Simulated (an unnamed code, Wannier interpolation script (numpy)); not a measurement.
# TlPb: Hall response under strain, part 2 of 2

Aim: follow the Hall conductivities of TlPb as the cell is strained.

unnamed code; PBE, plane waves, spinors with spin–orbit coupling; Wannier interpolation.

So far. Step 6 (Overlaps and projections): The run wrote the overlaps, projections and energies for the next step. Step 8 (The state with spin–orbit coupling, the unnamed code): The run, held to time reversal, converged; its Fermi energy lies at 10.06 eV on this program's zero.

### 9. Wannier functions

Level of this step: PBE plane-wave DFT on spinors with spin-orbit coupling, PAW potentials; Wannier functions (unnamed code).

The Wannier step is made anew for this run.

Trial orbitals: Tl 6s, Tl 6p, Tl 5d, Pb 6s, Pb 6p and Pb 5d (36 spinor functions). The windows are counted from the Fermi energy of the run before: outer to 15.7 eV above it, frozen to 3.0 eV.

input.yaml reads:

```yaml
crystal:
  lattice:
    - [1.67737179, 0.96843106, 6.27827614]
    - [-1.67737179, 0.96843106, 6.27827614]
    - [0.0, -1.93686211, 6.27827614]
  atoms:
    - { symbol: Tl, position: [0.5, 0.5, 0.5] }
    - { symbol: Pb, position: [0.0, 0.0, 0.0] }
kpoints:
  mp_grid: { grid: [7, 7, 7] }
scf:
  occupations: { method: fermi_dirac, width: 0.05 }
  n_extra_bands: 11
  max_iter: 120
hamiltonian:
  xc: pbe
magnetization:
  noncollinear: true
  spin_orbit: true
checkpoint:
  read: ck
output:
  wannier:
    kmesh: [5, 5, 5]
    projections:
      - { species: Tl, l: s, shell: 6 }
      - { species: Tl, l: p, shell: 6 }
      - { species: Tl, l: d, shell: 5 }
      - { species: Pb, l: s, shell: 6 }
      - { species: Pb, l: p, shell: 6 }
      - { species: Pb, l: d, shell: 5 }
    seedname: w
    disentanglement: { window: [-9.28, 25.72], frozen_window: [-9.28, 13.06] }
```

Launch:

```sh
$ dft run input.yaml --threads 4 --pin off --max-ram 9216MiB --backend cpu --events-out ev --progress --plain --runs-dir out
```

Numbers of over 12 decimals in the logs are rounded to 6 here.

Log:

```text
[...]
Crystal: 2 atoms, lattice volume = 61.191 Å³
Basis set: ecut = 420 eV, 1209 PW (Γ), FFT grids on a1−a3, a2−a3, a3
Bands: 38, of which v1, the nominal top of the filled ones, is band 27 counted from 1 (26 counted from 0)
Symmetry: 12 space group operations + 12 with time reversal
[...]
k-points: 44 of 343
[...]
k-point 0: bands = [... 23 lower, 2.7116, 6.3321, 6.3321, 15.2174, 15.2174, 16.8816, 16.8816, 18.7198, ... 7 higher]
  k-point 1: bands = [... 23 lower, 2.9896, 6.8480, 6.8480, 14.1309, 14.1309, 15.5276, 15.5276, 17.0250, ... 7 higher]
  k-point 2: bands = [... 23 lower, 3.9140, 8.2395, 8.2395, 10.4599, 10.4599, 12.7198, 12.7198, 15.0896, ... 7 higher]
  k-point 43: bands = [... 23 lower, 1.8380, 10.1500, 10.1500, 11.0440, 11.0440, 14.4376, 14.4376, 16.4447, ... 7 higher]
[key lines of the parts left out:]
SCF converged after 2 iterations
Magnetization: |M| = 0.0000 μB,  M = (+0.0000, +0.0000, +0.0000) μB
Free energy (F): -23425.046150 eV
Fermi energy:    10.057156 eV
```

Run time: 9.9 s. Hardware: 4 threads of AMD EPYC 9R14 (Zen 4), shared host; peak memory 0.88 GiB.

The run wrote the overlaps, projections and energies for the next step.

### 10. Berry-phase sums

The script again builds its own model from the overlaps and sums it.

berry.in reads:

```
seed = w
model = projections
fermi_energy = 10.05715
temperature = 100
threads = 4
electrons = 27
meshes = 20 20 20  40 40 40  65 65 65
reduce_mesh = true
outer_window = -9.28 25.70
frozen_window = -9.28 13.06
subspace_iterations = 15
spread_steps = 150
start = atomic
broadening = 0.1
bands_file = bands.tsv
path = 0 0 0  0.5 0.5 0.5  0.81747106 0.18252894 0.5  0.5 -0.18252894 0.18252894  0.5 6e-10 1e-10  0 0 0
check_window = 1.5
```

Launch:

```sh
$ python berry.py berry.in
```

Log:

```text
Wannier interpolation of Berry-phase quantities

 bands 60, functions 36, k-points 125 (5 5 5), neighbours 8
 states in the outer window: 44 to 58; frozen: 26 to 34
 subspace: Omega_I = 37.1629 A^2 after 15 iterations; least singular value of the projections 3.19e-01; spread descent 61 steps; share on the trial orbitals 0.9949
 total spread 53.7210 A^2
   n      centre (A)                     spread (A^2)
   1    0.0000    0.0000    9.4174     1.7208
   2    0.0000    0.0000    9.4174     1.7208
   3    0.0000    0.0000    9.4174     3.3448
   4    0.0000    0.0000    9.4174     3.3448
   5    0.0000    0.0000    9.4174     2.8911
   6    0.0000    0.0000    9.4174     2.8911
[...]
sums are averaged over 24 operations of the point group (12 with time reversal)
 Fermi level of the model for 27 electrons at 100 K: 9.9470 eV (-110 meV from the typed one)

 bands on the path within 1.5 eV of the Fermi level: miss against the run's own, r.m.s. 200.9 meV, largest 312 meV (510 levels)
 model ready after 14 s

 anomalous Hall conductivity at the Fermi level (S/cm)
   mesh            T = 0: yz          zx          xy    |  T: yz          zx          xy       seconds   points summed
   20   20   20          0.0         0.0         0.0  |         0.0         0.0         0.0       4.0      8000
   40   40   40          0.0         0.0         0.0  |         0.0         0.0         0.0       4.3      8125
   65   65   65          0.0         0.0         0.0  |         0.0         0.0         0.0      14.1     28875
 mesh 20 20 20: spin Hall z:xy x:yz y:zx    -239.2    -288.9    -210.3; orbital    1270.8    1602.7    1496.0; Nernst   0.000   0.000   0.000
 mesh 40 40 40: spin Hall z:xy x:yz y:zx    -234.1    -286.3    -204.3; orbital    1260.5    1582.9    1473.4; Nernst   0.000   0.000   0.000
 mesh 65 65 65: spin Hall z:xy x:yz y:zx    -234.3    -287.8    -206.6; orbital    1260.4    1582.9    1480.1; Nernst   0.000   0.000   0.000
 largest part removed by the averaging on the shifted mesh 20 20 20 (noise of model and mesh): ahc 0, shc 11, ohc 23

 at the Fermi level, T = 100 K: states below 26.998, density of states 1.046 /eV a cell
[...]
plasma energies xx yy zz (eV):    6.867    6.867    6.284
[...]
spin Hall conductivity ((hbar/e) S/cm); rows current, columns field
   x       -10.4        0.0        0.0
             0.0       10.4     -287.8
             0.0      206.6        0.0
   y         0.0       10.4      287.8
            10.4        0.0        0.0
          -206.6        0.0        0.0
   z         0.0     -234.3        0.0
           234.3        0.0        0.0
             0.0        0.0        0.0
 orbital (atom-centred) Hall conductivity ((hbar/e) S/cm); rows current, columns field
   x       132.9        0.0        0.0
             0.0     -132.9     1582.9
             0.0    -1480.1        0.0
   y         0.0     -132.9    -1582.9
          -132.9        0.0        0.0
          1480.1        0.0        0.0
   z         0.0     1260.4        0.0
         -1260.4        0.0        0.0
             0.0        0.0        0.0
[...]
done after 36 s
```

Run time: 36 s. Hardware: 4 threads; peak memory 0.5 GiB; 1.8 min of CPU time.

The model misses the run's bands near the Fermi energy by more than 50 meV r.m.s. or 400 meV, so its sums are not taken as properties.

Read from the output:

```yaml
least_singular_value_of_the_projections: 0.3192
miss_along_the_path_near_the_fermi_energy_r_m_s: 0.2009 eV
miss_along_the_path_near_the_fermi_energy_largest: 0.3125 eV
```

### 11. Outcome

```
comparison : none obtained
```

**Reading.** Fewer than two runs gave values that stand (unstrained: the model missed its limits, volume strain -0.030: the model missed its limits and axial strain +0.080: the model missed its limits), so the series gives no comparison.

[Logs and program files are shortened in this print: banners, set-up blocks, solver, clock and traceback lines can be left out without a mark of their own.]

[Logs are printed without paths, hosts, clocks, repeated set-up lines and the standing remarks that a program may print on its own settings, such as how far it seeks lower states.]

[Hosts, paths, dates, database ids (printed as entryN), source tags and the programs' standing remarks are cut or masked in the printed files.]

[Where a cell is said to come from a database of computed structures, the database is the Materials Project.]

[Lattice constants of own cells that a recipe calls measured were typed without a cited source.]
